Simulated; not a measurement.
Related calculations, starting from CdS (Greenockite).

```cif
data_structure
_symmetry_space_group_name_H-M 'P 1'
_symmetry_Int_Tables_number 1
_cell_length_a 4.1370
_cell_length_b 4.1370
_cell_length_c 6.7144
_cell_angle_alpha 90.000
_cell_angle_beta 90.000
_cell_angle_gamma 120.000
_cell_volume 99.52
loop_
_atom_site_label
_atom_site_type_symbol
_atom_site_fract_x
_atom_site_fract_y
_atom_site_fract_z
_atom_site_occupancy
Cd1 Cd 0.66667 0.33333 0.00000 1
Cd2 Cd 0.33333 0.66667 0.50000 1
S3 S 0.66667 0.33333 0.37500 1
S4 S 0.33333 0.66667 0.87500 1
```

The cell and positions come from the Crystallography Open Database and are kept as given unless a step says otherwise.

Gaps on one mesh (6×6×4 mesh, 415 empty bands, screening to 150 eV, PAW set soft_1 files) as the start is changed. Program: an electronic-structure code.

```csv
run,exact-exchange fraction,start gap (eV),G0W0 gap (eV)
PBE,0,1.218,2.046
PBE with 5 % screened exact exchange,0.05,1.413,2.168
PBE with 10 % screened exact exchange,0.1,1.613,2.284
PBE with 30 % screened exact exchange,0.3,2.460,2.716
PBE with 60 % screened exact exchange,0.6,3.836,3.318
```

**Question.** Fit the last column against the exact-exchange fraction by a straight line and predict the withheld run, PBE with 40 % screened exact exchange (exact-exchange fraction = 0.4). How good is the prediction?

Least squares: the means are x = 0.21 and y = 2.506 eV; Σ(x − x̄)(y − ȳ) = 0.5106 and Σ(x − x̄)² = 0.242, so the slope is 2.11.

G0W0: 2.063 +2.1098 x eV, with an r.m.s. residual of 0.014 eV. It predicts 2.907 eV; the run gave 2.922 eV, a miss of +0.015 eV, 1 % of the range of the series. The prediction is good.

The start's gap rises by 4.37 eV per unit and the G0W0 gap by 2.11 eV, 48 % of it: G0W0 removes part of the dependence on its start, not all.

Limits: not at the basis limit; no spin-orbit coupling.

Wall times in the study that this comes from, which may hold more runs than are used here (G0W0, CdS, 4 atoms, k-mesh 6×6×4, cutoff 420 eV, 415 empty bands, screening cutoff 150 eV, contour deformation), all on 1 × NVIDIA H100 80GB HBM3 (shared by up to 6 runs) with 3 threads of AMD EPYC 7R13 (Zen 3), shared host:

| level | runs | wall time |
| --- | --- | --- |
| PBE | 1 | 53 s |
| screened hybrid | 5 | 73 s to 2.4 min each |

[Paths, hosts, dates, memory and timing lines, banners, echoed tables and standing remarks are left out of the program output.]

[Logs are printed without paths, hosts, clocks, repeated set-up lines and the standing remarks that a program may print on its own settings, such as how far it seeks lower states.]

[Runs of the session that timed out or met a known fault of the program may be left out.]

[Cells called generated may have been cut or substituted from an entry of the Crystallography Open Database or the Materials Project.]

[Hosts, paths, dates, database ids (printed as entryN), source tags and the programs' standing remarks are cut or masked in the printed files.]
